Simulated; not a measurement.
**Polarisability and absorbance of two-dimensional MgH2O2 (model structure)**

Aim: how much light one layer of MgH2O2 (model structure) absorbs, and at which energies. The cell was made here by substitution or stacking, whether or not such a phase is known.

Program: an electronic-structure code. Level of theory: DFT, PBE, plane-wave PAW, default files, scalar-relativistic, independent-particle optical response without local fields. Results are calculated unless marked as measured.

Most raw output is cut from this account.

### Step 1. Set-up

The cell holds 5 atoms: 1 Mg, 2 O and 2 H. Its edges and angles: a = 3.306 Å, b = 3.306 Å, c = 32.147 Å, α = 90.0°, β = 90.0°, γ = 60.4°. All Ni replaced by Mg in a single layer of NiH2O2. Vacuum lies along c. The height across the vacuum is the one that the program set for its solve, not the one typed.

### Step 2. Relaxation

Spectra hang on bond lengths, so the cell is first brought to its minimum.

This step: DFT, PBE, plane-wave PAW, default files, scalar-relativistic, relaxation.

Contents of input.yaml:

```yaml
crystal:
  lattice:
    - [3.30638986, 0.0, 0.0]
    - [1.63339941, 2.87475569, 0.0]
    - [0.0, 0.0, 19.98172411]
  atoms:
    - { symbol: Mg, position: [0.33172704, 0.33172704, 0.5] }
    - { symbol: O, position: [0.66345408, 0.66345408, 0.44653011] }
    - { symbol: O, position: [0.0, 0.0, 0.55346989] }
    - { symbol: H, position: [0.66348674, 0.66348674, 0.39557213] }
    - { symbol: H, position: [0.99996735, 0.99996735, 0.60442787] }
  periodic: [true, true, false]
kpoints:
  mp_grid: { grid: [9, 9, 1] }
scf:
  occupations: { method: fermi_dirac, width: 0.05 }
hamiltonian:
  xc: pbe
  pseudopotentials: { kind: paw }
output:
  forces: true
  stress: true
relax:
  f_tol: 0.02
  max_steps: 50
  cell: {}
```

On the command line:

```bash
dft run input.yaml --threads 4 --pin off --max-ram 8192MiB --backend cpu --events-out ev --progress --plain --runs-dir out
```

Wall time 14 s (4 threads of Intel Xeon Platinum 8375C at 2.90GHz (Ice Lake), shared host); peak memory 0.66 GiB; 47 s of CPU time.

With the open boundary the program solves in a cell lengthened to 32.1 Å along the normal; volumes below are of that cell.

The steps of the relaxation:

| step | energy less that of the first step (eV) | largest force component (eV/Å) | volume (Å³) |
| --- | --- | --- | --- |
| 1 | 0.0000 | 2.2549 | 305.56 |
| 2 | -0.1917 | 0.6699 | 300.24 |
| 3 | -0.2440 | 0.3381 | 288.44 |
| 4 | -0.2526 | 0.0278 | 284.03 |
| 5 | -0.2530 | 0.0111 | 283.73 |
| 6* | -0.2427 | 0.0143 | 283.73 |
| 7 | -0.2438 | 0.0005 | 282.59 |
| 8* | -0.2431 | 0.0004 | 282.59 |

Relaxation steps marked * repeat the geometry before them on a plane-wave basis chosen anew for their cell, so energy and pressure can jump there.

The run keeps the 4 symmetry operations that it works with, so distortions that break them were not tested.

```
cell as run  before  after  change
      a (Å)   3.306  3.186  -3.6 %
      b (Å)   3.306  3.186  -3.6 %
      γ (°)   60.40  60.01  -0.6 %
```

The atoms that moved most (Å, along periodic axes as changes of fractional coordinates times the final cell, across vacuum about the mean position):

| atom | dx | dy | dz | length |
| --- | --- | --- | --- | --- |
| H4 | 0.008 | 0.004 | 0.089 | 0.089 |
| H5 | -0.008 | -0.004 | -0.089 | 0.089 |
| O2 | 0.008 | 0.004 | 0.034 | 0.035 |
| O3 | -0.008 | -0.004 | -0.034 | 0.035 |

The relaxation ends with a largest force component of 3.5e-4 eV/Å.

### Step 3. Ground state and bands

The self-consistent density comes first; it also tells whether there is a gap, which decides the occupations and the need for a Drude term.

This step: DFT, PBE, plane-wave PAW, default files, scalar-relativistic, ground state.

The cell differs from the one that the last finished run ended in (c 32.147 → 19.000 Å).

Contents of input.yaml:

```yaml
crystal:
  lattice:
    - [3.1858704094, 0.0108168484, 0.0]
    - [1.5832659986, 2.7646258422, 0.0]
    - [0.0, 0.0, 19.0]
  atoms:
    - { symbol: Mg, position: [0.331727042, 0.331727042, 0.5] }
    - { symbol: O, position: [0.665060967, 0.665060967, 0.4455672985] }
    - { symbol: O, position: [-0.001606883, -0.001606883, 0.5544327015] }
    - { symbol: H, position: [0.665089059, 0.665089059, 0.3948351458] }
    - { symbol: H, position: [0.998365025, 0.998365025, 0.6051648542] }
kpoints:
  mp_grid: { grid: [10, 10, 1] }
  band_path:
    path:
      - [0.0, 0.0, 0.0]
      - [0.33335433, -0.33335433, 0.0]
      - [0.66664567, 0.33335433, 0.0]
      - [0.5, 0.5, 0.0]
      - [0.0, 0.0, 0.0]
    npoints: 15
scf:
  occupations: { method: fermi_dirac, width: 0.05 }
  n_extra_bands: 9
hamiltonian:
  xc: pbe
  pseudopotentials: { kind: paw }
output:
  forces: true
  stress: true
  populations: true
  write_bands: true
```

It took 2.6 s on 4 threads; peak memory 0.54 GiB.

Read-outs, printed or worked out from the files:

| Property | Result |
| --- | --- |
| free energy | -3094.0147 eV |
| Fermi energy | -0.9989 eV |
| gap by band count | 3.361 eV |
| electrons | 24 |
| symmetry operations | 4 |
| gap on the k-mesh | 3.361 eV |
| gap on the path | 3.361 eV |
| least direct gap on the path | 3.361 eV |

There is a gap, 3.36 eV on the path, so no carriers' term is needed.

The electronic bands at the labelled points (eV, zero at the Fermi level; v1 is the highest filled band, c1 the lowest empty one):

| point | v4 | v3 | v2 | v1 | c1 | c2 | c3 | c4 |
| --- | --- | --- | --- | --- | --- | --- | --- | --- |
| Γ | -2.27 | -2.27 | -1.73 | -1.73 | 1.63 | 2.05 | 3.04 | 3.94 |
| 0.47 of the way | -3.23 | -3.15 | -2.48 | -2.04 | 3.19 | 3.31 | 4.50 | 5.31 |
| X | -4.13 | -3.23 | -3.23 | -2.90 | 6.90 | 6.90 | 8.07 | 8.18 |
| 0.47 of the way | -4.19 | -3.55 | -2.76 | -2.05 | 5.69 | 6.03 | 6.73 | 6.81 |
| A1 | -4.13 | -3.23 | -3.23 | -2.90 | 6.90 | 6.90 | 8.07 | 8.18 |
| 0.47 of the way | -4.14 | -3.42 | -3.07 | -2.44 | 6.16 | 6.37 | 7.14 | 7.22 |
| Y | -4.19 | -3.56 | -2.76 | -2.04 | 5.68 | 6.03 | 6.72 | 6.80 |
| 0.47 of the way | -3.40 | -2.94 | -2.55 | -1.90 | 3.14 | 3.29 | 4.47 | 5.28 |
| Γ | -2.27 | -2.27 | -1.73 | -1.73 | 1.63 | 2.05 | 3.04 | 3.94 |

### Step 4. Spectrum

The spectrum is a sum over vertical transitions between filled and empty bands at the fixed density, so many empty bands are needed.

This step: DFT, PBE, plane-wave PAW, default files, scalar-relativistic, independent-particle optical response without local fields.

input.yaml, the sections that differ from step 3:

```yaml
kpoints:
  mp_grid: { grid: [10, 10, 1] }
scf:
  occupations: { method: fixed }
output:
  optics:
    e_range: [0, 10]
    de: 0.05
    sigma: 0.1
    nscf_kmesh: { grid: [15, 15, 1] }
    bands: { spectra_wanted_up_to: 10 }
# crystal, hamiltonian: as in step 3
```

The job ended after 20 s (4 threads; peak memory 0.91 GiB; 71 s of CPU time).

Numbers from this step:

```
static polarisability along x                         : 0.6331 Å
onset (0.5 % absorbance, or the direct gap if higher) : 3.362 eV
strongest absorbance peak                             : 8.614 eV
peak absorbance                                       : 2.881 %
least direct gap on the mesh                          : 3.362 eV
bands summed                                          : 30
spectra valid up to                                   : 14.32 eV
program's estimate of the k-sum error in Im epsilon   : 0.15 %
electrons in the f-sum                                : 5.826
```

The absorbance of the free sheet, E ∥ x or y by photon energy; read off at these points:

photon energy (eV), absorbance of the free sheet, E ∥ x or y (%) and a bar:
```
    3.000       0.00 
    3.250       0.06 #
    3.500       0.97 ##########
    3.750       0.80 ########
    4.000       0.67 #######
    4.250       0.61 ######
    4.500       0.72 #######
    4.750       0.72 #######
    5.000       0.75 ########
    5.250       0.66 #######
    5.500       0.60 ######
    5.750       0.56 ######
    6.000       0.53 ######
    6.250       0.81 ########
    6.450       1.45 ###############
    6.500       1.45 ###############
    6.750       1.33 ##############
    7.000       1.25 #############
    7.250       1.21 #############
    7.500       1.22 #############
    7.750       1.34 ##############
    8.000       1.02 ###########
    8.250       0.95 ##########
    8.500       2.63 ###########################
    8.600       2.88 ##############################
    8.750       2.84 ##############################
    9.000       2.75 #############################
    9.250       2.60 ###########################
    9.500       2.69 ############################
    9.750       2.55 ###########################
   10.000       2.73 ############################
```

The Im polarisability per area, E ∥ x or y by photon energy; read off at these points:

```csv
photon energy (eV),"Im polarisability per area, E ∥ x or y (Å)"
3.000,0
3.250,0.0288
3.500,0.438
3.750,0.338
4.000,0.263
4.250,0.227
4.500,0.252
4.750,0.239
5.000,0.236
5.250,0.199
5.500,0.172
5.750,0.153
6.000,0.140
6.250,0.205
6.450,0.359
6.500,0.355
6.750,0.314
7.000,0.284
7.250,0.264
7.500,0.258
7.750,0.275
8.000,0.203
8.250,0.182
8.500,0.498
8.600,0.542
8.750,0.525
9.000,0.493
9.250,0.454
9.500,0.457
9.750,0.421
10.000,0.441
```

The Re polarisability per area, E ∥ x or y by photon energy:

photon energy (eV), Re polarisability per area, E ∥ x or y (Å) and a bar from the least value:
```
     0.00       0.63 ###
     0.25       0.63 ###
     0.50       0.64 ###
     0.75       0.64 ####
     1.00       0.64 ####
     1.25       0.65 ####
     1.50       0.66 #####
     1.75       0.67 ######
     2.00       0.68 #######
     2.25       0.70 ########
     2.50       0.72 ##########
     2.75       0.75 ############
     3.00       0.81 #################
     3.25       0.99 ##############################
     3.50       0.85 ####################
     3.75       0.66 #####
     4.00       0.63 ###
     4.25       0.65 #####
     4.50       0.62 ##
     4.75       0.64 ####
     5.00       0.59 
     5.25       0.59 
     5.50       0.61 #
     5.75       0.64 ####
     6.00       0.69 ########
     6.25       0.82 #################
     6.50       0.70 ########
     6.75       0.64 ####
     7.00       0.63 ###
     7.25       0.64 ####
     7.50       0.67 ######
     7.75       0.66 #####
     8.00       0.70 ########
     8.25       0.84 ###################
     8.50       0.96 ############################
     8.75       0.75 ############
     9.00       0.69 #######
     9.25       0.70 ########
     9.50       0.71 #########
     9.75       0.71 #########
    10.00       0.89 ######################
```

### Step 5. Static response with local fields

A static field by perturbation theory: the induced potential is included, and the Born charges come with it.

This step: DFT, PBE, plane-wave PAW, default files, scalar-relativistic, static field response by perturbation theory with local fields.

input.yaml, the sections that differ from step 4:

```yaml
crystal:
  lattice:
    - [3.1858704094, 0.0108168484, 0.0]
    - [1.5832659986, 2.7646258422, 0.0]
    - [0.0, 0.0, 19.0]
  atoms:
    - { symbol: Mg, position: [0.331727042, 0.331727042, 0.5] }
    - { symbol: O, position: [0.665060967, 0.665060967, 0.4455672985] }
    - { symbol: O, position: [-0.001606883, -0.001606883, 0.5544327015] }
    - { symbol: H, position: [0.665089059, 0.665089059, 0.3948351458] }
    - { symbol: H, position: [0.998365025, 0.998365025, 0.6051648542] }
  periodic: [true, true, false]
dielectric: {}
# kpoints, scf, hamiltonian: as in step 4
# output: removed
```

Elapsed: 25 s, on 4 threads; peak memory 1.2 GiB.

Read-outs, printed or worked out from the files:

```
static polarisability along x : 0.6178 Å
```

Polarisability per area with local fields (Å):

```
0.6178 0.0000 0.0000
0.0000 0.6178 0.0000
0.0000 0.0000 0.2627
```

Diagonal elements. Born, by row:

| atom | Z*xx (e) | Z*yy (e) | Z*zz (e) |
| --- | --- | --- | --- |
| Mg1 | 2.075 | 2.075 | 0.716 |
| O2 | -1.387 | -1.387 | -0.385 |
| O3 | -1.387 | -1.387 | -0.385 |
| H4 | 0.35 | 0.35 | 0.027 |
| H5 | 0.35 | 0.35 | 0.027 |

The principal values of the polarisability per area with local fields are 0.2627, 0.6178 and 0.6178 Å.

### Step 6. Summary of results

```json
{
 "gap on the path": "3.36 eV",
 "least direct gap on the path": "3.36 eV",
 "static polarisability along x": "0.633 Å",
 "onset (0.5 % absorbance, or the direct gap if higher)": "3.36 eV",
 "strongest absorbance peak": "8.61 eV",
 "peak absorbance": "2.88 %",
 "static polarisability along x (static response with local fields)": "0.618 Å"
}
```

At this level (PBE, independent particles) the MgH2O2 sheet has a static in-plane polarisability of 0.63 Å (0.62 Å with local fields) and absorbs 0.0 % of green light at normal incidence. The gap on the path is direct, 3.36 eV. In the base run the highest peak of the absorbance is 2.9 % of normally incident light, at 8.61 eV (E ∥ x, up to 10 eV). With local fields and the functional's kernel the static response is 0.618 against 0.633 for independent particles (-2 %). In the base spectrum excitons and phonon-assisted transitions are missing, and so are local fields; PBE gaps are as a rule too small, which pulls the onset down and the polarisability up. In the base run ε includes the program's bounded estimate of what the bands above those summed add. In the base run the cell is 19.0 Å high, and the in-plane polarisability is (ε − 1) times that height over 4π; a run in another cell uses its own height.

[Logs are printed without paths, hosts, clocks, repeated set-up lines and the standing remarks that a program may print on its own settings, such as how far it seeks lower states.]

[Hosts, paths, dates, database ids (printed as entryN), source tags and the programs' standing remarks are cut or masked in the printed files.]
